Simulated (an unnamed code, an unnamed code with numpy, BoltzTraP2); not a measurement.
## ZnS: polar coupling, polarons and model mobilities

Aim: how strongly do carriers in ZnS couple to the lattice, and what mobility can be expected?

Method: DFT PBEsol, scalar-relativistic, plane waves, PAW, in the unnamed code.

Experimental background.

“Electronic, vibrational, and thermodynamic properties of ZnS (zincblende and rocksalt structure)” (2009, arxiv:0911.5022) quotes from earlier work for ZnS, zincblende (literature value, sample not described, 19 K): band gap (direct gap E0 at Gamma) 3.85 eV [literature value at 19 K; includes electron-phonon renormalization, which the paper puts …].

Most raw output is cut from this account.

The database entry behind the starting cell differs from later determinations by our own check (about 0.1 % short), so it need not match the best structure at ambient conditions.

### Step 1. The starting structure

Symmetry: F-43m, No. 216, cubic system. Conventional cell: a = 5.404 Å, b = 5.404 Å, c = 5.404 Å, α = 90.00°, β = 90.00°, γ = 90.00°. Zn has 4 S at 2.34 Å nearest. Nearest to S lie 4 Zn at 2.34 Å. Farther neighbours and most contacts between anions are not listed.

### Step 2. Run at the given cell

The cell keeps its given size, so that the results do not carry the functional's error in volume. Symmetry or small forces leave the ions in place.

The input, input.yaml:

```yaml
crystal:
  lattice:
    - [0.0, 2.702, 2.702]
    - [2.702, 0.0, 2.702]
    - [2.702, 2.702, 0.0]
  atoms:
    - { symbol: Zn, position: [0.75, 0.75, 0.75] }
    - { symbol: S, position: [0.0, 0.0, 0.0] }
kpoints:
  mp_grid: { grid: [10, 10, 10] }
hamiltonian:
  xc: pbesol
scf:
  occupations: { method: gaussian, width: 0.02 }
output:
  forces: true
  stress: true
  eigenvalues: true
  populations: true
```

Launch:

```bash
$ dft run input.yaml --threads 4 --pin off --max-ram 9216MiB --backend cpu --events-out ev --progress --plain --runs-dir out
```

Run time: 0.93 s. Hardware: 4 threads of Intel Xeon Platinum 8375C at 2.90GHz (Ice Lake), shared host; peak memory 0.39 GiB.

Numbers from this step:

```
free energy                         : -4167.4340 eV
pressure                            : -1.973 GPa
energy per atom                     : -2083.7170 eV
volume per atom                     : 19.73 Å³
VBM k                               : 0, 0, 0
CBM k                               : 0, 0, 0
gap on the ground-state mesh        : 1.972 eV
direct gap on the ground-state mesh : 1.972 eV
```

At this level the gap is 1.97 eV on the k-mesh of the self-consistent run, which can miss the band edges.

### Step 3. Curvature at the band edges

Central differences along 13 directions give the curvature at each extremum. Two step lengths are used, which the caption names.

input.yaml, the sections that differ from step 2:

```yaml
scf:
  occupations: { method: gaussian, width: 0.01 }
  n_extra_bands: 8
output:
  eigenvalues: true
  eigenstates:
    kpoints:
      - [0.0, 0.0, 0.0]
      - [0.0, 0.003440293, 0.003440293]
      - [0.003440293, 0.0, 0.003440293]
      - [0.003440293, 0.003440293, 0.0]
      - [0.002432655, 0.002432655, 0.004865309]
      - [-0.002432655, 0.002432655, 0.0]
      - [0.002432655, 0.004865309, 0.002432655]
      - [-0.002432655, 0.0, 0.002432655]
      [... 98 more points cut here ...]
checkpoint:
  read: start.run
  write: ck
  compress: false
  write_wavefunctions: false
  write_every: 100000
# crystal, kpoints, hamiltonian: as in step 2
```

Elapsed: 1.6 s, on 4 threads; peak memory 0.38 GiB.

Numbers from this step:

- gap: 1.972 eV
- least direct gap at the extrema: 1.972 eV

Principal masses from central differences at 0.008 and 0.03 1/Å; none where several bands meet, where no mass tensor could be fitted or where the gap at the point is too small for a parabola. Band extrema:

| band | point | k1 | k2 | k3 | valleys in the zone | degeneracy | E - E_VBM (eV) | direct gap there (eV) | m1 (m_e) | m2 (m_e) | m3 (m_e) | DOS mass of one valley (m_e) | conductivity mass (m_e) | non-parabolicity (1/eV) |
| --- | --- | --- | --- | --- | --- | --- | --- | --- | --- | --- | --- | --- | --- | --- |
| conduction | Γ | 0 | 0 | 0 | 1 | 1 | 1.972 | 1.972 | 0.162 | 0.162 | 0.162 | 0.162 | 0.162 | - |
| valence | Γ | 0 | 0 | 0 | 1 | 3 | 0 | 1.972 | - | - | - | - | - | - |

The refined gap is 1.972 eV, within a few meV of the value on the ground-state mesh. The valence top is threefold here, which spin–orbit coupling would split.

### Step 4. Deformation potentials

Levels of different cells share no zero. Differences between bands need none; single edges are taken against the potential at the nuclei.

This step: DFT PBEsol, scalar-relativistic, plane waves, PAW (unnamed code with numpy post-processing).

This step gave:

```yaml
bulk_modulus: 70.1 GPa
conduction_volume_potential: -7.292 eV, from the electrostatic potential at the nuclei
valence_volume_potential: -3.048 eV, from the electrostatic potential at the nuclei
c11: 98.9 GPa
c12: 55.7 GPa
c44: 47.8 GPa
shear_deformation_potential_b: -1.187 eV (Bir-Pikus, valence band at Γ)
shear_deformation_potential_d: -2.999 eV (Bir-Pikus, valence band at Γ)
effective_acoustic_potentials: 7.29, 5.32 eV, electrons and holes, as the scattering model takes them: the volume part, with a shear part where a uniaxial potential or b and d were obtained; below cubic symmetry the r.m.s. over the strain directions that were run, each counted once
volume_deformation_potential_of_the_gap: -4.244 eV, dE_gap/dlnV
pressure_coefficient_of_the_gap: 60.5 meV/GPa
```

Central differences at +-0.005; hydro per unit volume strain; trig: xy = yz = xz; mean over a degenerate set; potential at the nuclei: smooth potential under a Gaussian of 0.2 Å, mean over atoms; neither reference gives absolute potentials. Deformation, by row:

| strain | band | point | kx (Å⁻¹) | ky (Å⁻¹) | kz (Å⁻¹) | dE/d(strain), from the electrostatic potential at the nuclei (eV) | the same from the deepest semicore band (eV) | lowest branch less the mean (eV) | highest branch less the mean (eV) |
| --- | --- | --- | --- | --- | --- | --- | --- | --- | --- |
| hydro | conduction | Γ | 0 | 0 | 0 | -7.292 | - | - | - |
| hydro | valence | Γ | 0 | 0 | 0 | -3.048 | - | 0 | 0 |
| zz | conduction | Γ | 0 | 0 | 0 | -7.298 | - | - | - |
| zz | valence | Γ | 0 | 0 | 0 | -3.054 | - | -2.375 | 1.187 |
| trig | conduction | Γ | 0 | 0 | 0 | -0.033 | - | - | - |
| trig | valence | Γ | 0 | 0 | 0 | 0.002 | - | -10.39 | 5.194 |

One per cent more volume, by uniform scaling, moves the gap of 1.97 eV by -42 meV.

### Step 5. Linear response at Γ

The response to fields and displacements at Γ gives ε∞, the Born charges and the optical modes.

This step: DFT PBEsol, scalar-relativistic, plane waves, PAW (unnamed code).

input.yaml, the sections that differ from step 3:

```yaml
scf:
  occupations: { method: fixed }
output:
  eigenvalues: true
phonons:
  method: dfpt
  dielectric: true
  rigid_motions: translations
# crystal, kpoints, hamiltonian: as in step 3
# checkpoint: removed
```

Elapsed: 15 s, on 4 threads; peak memory 0.7 GiB.

This step gave:

```
Γ frequencies : 0, 0, 0, 265.9, 265.9, 265.9 cm⁻¹ (negative: imaginary), no LO-TO term
point group   : -43m
```

ε∞:

```
6.11 0.00 0.00
0.00 6.11 0.00
0.00 0.00 6.11
```

ε₀ (ions relaxed, fixed cell):

```
9.33 0.00 0.00
0.00 9.33 0.00
0.00 0.00 9.33
```

Born charge (rows field, columns displacement) (e), principal values of the symmetric part by kind of site:

| atom | atoms with these values | low | middle | high | mean |
| --- | --- | --- | --- | --- | --- |
| Zn1 | 1 | 1.98 | 1.98 | 1.98 | 1.98 |
| S2 | 1 | -1.98 | -1.98 | -1.98 | -1.98 |

In full for S2:

```
-1.98  0.00  0.00
 0.00 -1.98  0.00
 0.00  0.00 -1.98
```

Transverse modes. Lines of the infrared spectrum (strongest = 100):

| position (cm⁻¹) | label | IR intensity ((D/A)^2/amu), degenerate modes summed, relative |
| --- | --- | --- |
| 266 | T2 | 100 |

No LO-TO term; unit eigenvectors of the mass-weighted matrix. The modes at Γ (shares of kinetic energy by element, %):

| mode | frequency (cm⁻¹) | symmetry | Zn % | S % |
| --- | --- | --- | --- | --- |
| 1 | 0.0 | T2 | 67 | 33 |
| 2 | 0.0 | T2 | 67 | 33 |
| 3 | 0.0 | T2 | 67 | 33 |
| 4 | 265.9 | T2 | 33 | 67 |
| 5 | 265.9 | T2 | 33 | 67 |
| 6 | 265.9 | T2 | 33 | 67 |

Displacements in mode 5 (265.9 cm⁻¹), the largest set to 1:
```
Zn1  0.00 -0.49 -0.19
S2   0.00  1.00  0.39
```

The ions raise the dielectric constant from 6.11 to 9.33, as means over the axes. At Γ itself the modes leave out the LO-TO term; with it the longitudinal polar modes lie above their transverse partners.

### Step 6. Models fed with these numbers

The masses and dielectric data now enter closed formulas: Feynman's polaron for polar coupling, and, with the potentials and the stiffness, relaxation times for acoustic, polar and impurity scattering.

This step: DFT PBEsol, scalar-relativistic, plane waves, PAW (unnamed code with numpy post-processing).

Numbers from this step:

- electron hydrogenic level: 25.2 meV, effective-mass donor or acceptor, conductivity mass and static constant
- electron bohr radius: 30.6 Å
- Fröhlich estimate of the gap shift: -59.6 meV, zero-point, weak-coupling estimate

Parabolic valleys; elastic rates added, polar scattering with in-scattering (Rode's ladder). Electrons at 300 K, model:

| n = N_ionised (cm^-3) | mobility (cm²/Vs) | \|S\| (uV/K) | conductivity (S/cm) | power factor (uW/cm K²) |
| --- | --- | --- | --- | --- |
| 1.00e15 | 709 | 811 | 0.114 | 0.0747 |
| 1.00e16 | 676 | 616 | 1.08 | 0.41 |
| 1.00e17 | 558 | 430 | 8.94 | 1.65 |
| 1.00e18 | 393 | 257 | 62.9 | 4.16 |
| 1.00e19 | 320 | 109 | 512 | 6.09 |
| 1.00e20 | 279 | 30 | 4470 | 3.97 |

Parabolic valleys; elastic rates added, polar scattering with in-scattering (Rode's ladder). Holes at 300 K, model:

| n = N_ionised (cm^-3) | mobility (cm²/Vs) | \|S\| (uV/K) | conductivity (S/cm) | power factor (uW/cm K²) |
| --- | --- | --- | --- | --- |
| 1.00e15 | 54.1 | 1144 | 0.00866 | 0.0113 |
| 1.00e16 | 53.5 | 946 | 0.0857 | 0.0768 |
| 1.00e17 | 50.5 | 752 | 0.809 | 0.457 |
| 1.00e18 | 41.1 | 567 | 6.58 | 2.11 |
| 1.00e19 | 30 | 385 | 48.1 | 7.12 |
| 1.00e20 | 26.8 | 193 | 429 | 16 |

Isotropic Froehlich model, one effective LO mode; binding, v, w, mass and radius near 0 K, while the mobility takes v and w at 300 K. Polarons, by row:

| carrier | Froehlich alpha | alpha hw (meV) | Feynman binding energy (meV) | v | w | model mass v²/w² (band masses) | radius (Å) | Hellwarth mobility at 300 K (cm²/Vs) |
| --- | --- | --- | --- | --- | --- | --- | --- | --- |
| electron | 0.415 | 16.9 | 17.1 | 2.99 | 2.89 | 1.07 | 95.7 | 521 |
| hole | 1.05 | 42.7 | 43.5 | 3.06 | 2.81 | 1.19 | 23.6 | 39.6 |

300 K, model. The mobility by carriers; values in cm²/Vs:

| carriers (cm^-3) | electron, mobility | hole, mobility |
| --- | --- | --- |
| 1.0e15 | 709 | 54.1 |
| 1.0e16 | 676 | 53.5 |
| 1.0e17 | 558 | 50.5 |
| 1.0e18 | 393 | 41.1 |
| 1.0e19 | 320 | 30 |
| 1.0e20 | 279 | 26.8 |

Models at n = N_ionised = 1e16 cm^-3; no intervalley or optical deformation scattering. Electron mobility against temperature; values in cm²/Vs:

| temperature (K) | Hellwarth polaron | acoustic | polar optical | impurity | total |
| --- | --- | --- | --- | --- | --- |
| 100 | 6080 | 67400 | 27300 | 16300 | 6720 |
| 150 | 1720 | 36800 | 4970 | 25300 | 3010 |
| 200 | 943 | 23900 | 1980 | 35000 | 1530 |
| 300 | 521 | 13000 | 761 | 56200 | 676 |
| 400 | 384 | 8470 | 478 | 79500 | 439 |
| 500 | 316 | 6060 | 367 | 1.0e5 | 339 |
| 700 | 246 | 3660 | 275 | 1.6e5 | 251 |

Models at n = N_ionised = 1e16 cm^-3; no intervalley or optical deformation scattering. Hole mobility against temperature; values in cm²/Vs:

| temperature (K) | Hellwarth polaron | acoustic | polar optical | impurity | total |
| --- | --- | --- | --- | --- | --- |
| 100 | 458 | 1730 | 2370 | 6280 | 691 |
| 150 | 130 | 943 | 431 | 10200 | 257 |
| 200 | 71.1 | 613 | 171 | 14500 | 125 |
| 300 | 39.6 | 333 | 65.7 | 24100 | 53.5 |
| 400 | 29.4 | 217 | 41.3 | 34700 | 34.1 |
| 500 | 24.4 | 155 | 31.7 | 46300 | 25.8 |
| 700 | 19.3 | 93.6 | 23.7 | 71500 | 18.3 |

Formulas: α = (e²/4πε₀ħ)(1/ε∞ − 1/ε₀)√(m/2ħω) with the density-of-states mass of one valley; Feynman's variational v and w at temperature (Ōsaka), with Hellwarth's mobility on the conductivity mass; acoustic rate ∝ D² kT g(E)/C; Brooks–Herring impurities; elastic rates added at each energy, and the polar term solved with its in-scattering on Rode's ladder of energies E ± ħω; hydrogenic level 13.6 eV · m/ε₀² on the conductivity mass. The relaxation-time rows were computed again from the same inputs, since a first pass had left out the in-scattering and read low.

The models took:

| Property | Result |
| --- | --- |
| masses from | DFT PBEsol, scalar-relativistic, plane waves, PAW  |
| coupling from | DFT PBEsol, scalar-relativistic, plane waves, PAW  |
| ε∞ | 6.109  |
| ε static | 9.334  |
| LO energy | 40.76 meV, effective (Hellwarth-Biaggio B) |
| longitudinal modulus | 119.8 GPa |
| potential reference | electrostatic potential at the nuclei  |
| electron DOS mass | 0.162 m_e, one valley and band |
| electron conductivity mass | 0.162 m_e |
| electron valleys or bands | 1  |
| electron deformation potential | 7.29 eV (0.5 at least) |
| hole DOS mass | 1.03 m_e, one valley and band |
| hole conductivity mass | 0.742 m_e |
| hole valleys or bands | 3  |
| hole deformation potential | 5.32 eV (0.5 at least) |

### Step 7. Results

```yaml
electron_polaron: α = 0.415, binding 17.1 meV, Hellwarth mobility (polar modes) 521 cm²/Vs at 300 K
hole_polaron: α = 1.05, binding 43.5 meV, Hellwarth mobility (polar modes) 39.6 cm²/Vs at 300 K
electron_mobility_model_300_k_1e17_cm_minus3: 558 cm²/Vs
hole_mobility_model_300_k_1e17_cm_minus3: 50.5 cm²/Vs
electron_hydrogenic_level: 25.2 meV, effective-mass donor or acceptor, conductivity mass and static constant
electron_bohr_radius: 30.6 Å
froehlich_estimate_of_the_gap_shift: -59.6 meV, zero-point, weak-coupling estimate
```

**Reading.** The relaxation-time mobilities include in-scattering, computed again from the inputs after a first pass without it. The electron couples weakly to the polar modes (α under 1), and a band picture holds. The hole couples with intermediate strength, and forms a large polaron of raised mass. The continuum model cannot tell whether a carrier traps itself on a few atoms, as holes do in many halides and oxides. Two models stand side by side: the polaron model dresses the carrier and counts polar modes alone, while the relaxation-time model keeps the bare mass and adds acoustic and impurity scattering, so their mobilities need not agree. Hellwarth's formula also reads low where kT is well under the phonon energy, by about 3kT/2ħω. For electrons at 300 K and 1e16 cm⁻³ the polar optical scattering limits the model's mobility. For holes at 300 K and 1e16 cm⁻³ the polar optical scattering limits the model's mobility. These are closed-form models on parabolic, isotropic bands, good for trends. They leave out intervalley, optical deformation and piezoelectric scattering, so where polar coupling is weak the mobilities can be several times too high, for holes up to ten times. Semilocal functionals usually give gaps that are too small, and light masses that are too light along with them. The cell is held at the given size, where this functional leaves a pressure of -2.0 GPa; gaps, masses and elastic constants belong to that cell. Without spin–orbit coupling the valence top is threefold; the coupling would split off one band and change the heavy-hole masses.

Comparison with the measured values:

| quantity | measured | PBEsol |
| --- | --- | --- |
| band gap (direct gap) (eV) | 3.85 | 1.97 (-1.88 eV) |

Measured values from arxiv:0911.5022 (2009).

**Verdict.** The band gap is off by -1.88 eV: a clear miss. Local and semilocal functionals usually give gaps below the measured ones. Zero-point and thermal motion shift the measured gap.

[Launcher and loader lines and one remark on files are left out of these logs.]

[Logs are printed without paths, hosts, clocks, repeated set-up lines and the standing remarks that a program may print on its own settings, such as how far it seeks lower states.]

[Hosts, paths, dates, database ids (printed as entryN), source tags and the programs' standing remarks are cut or masked in the printed files.]
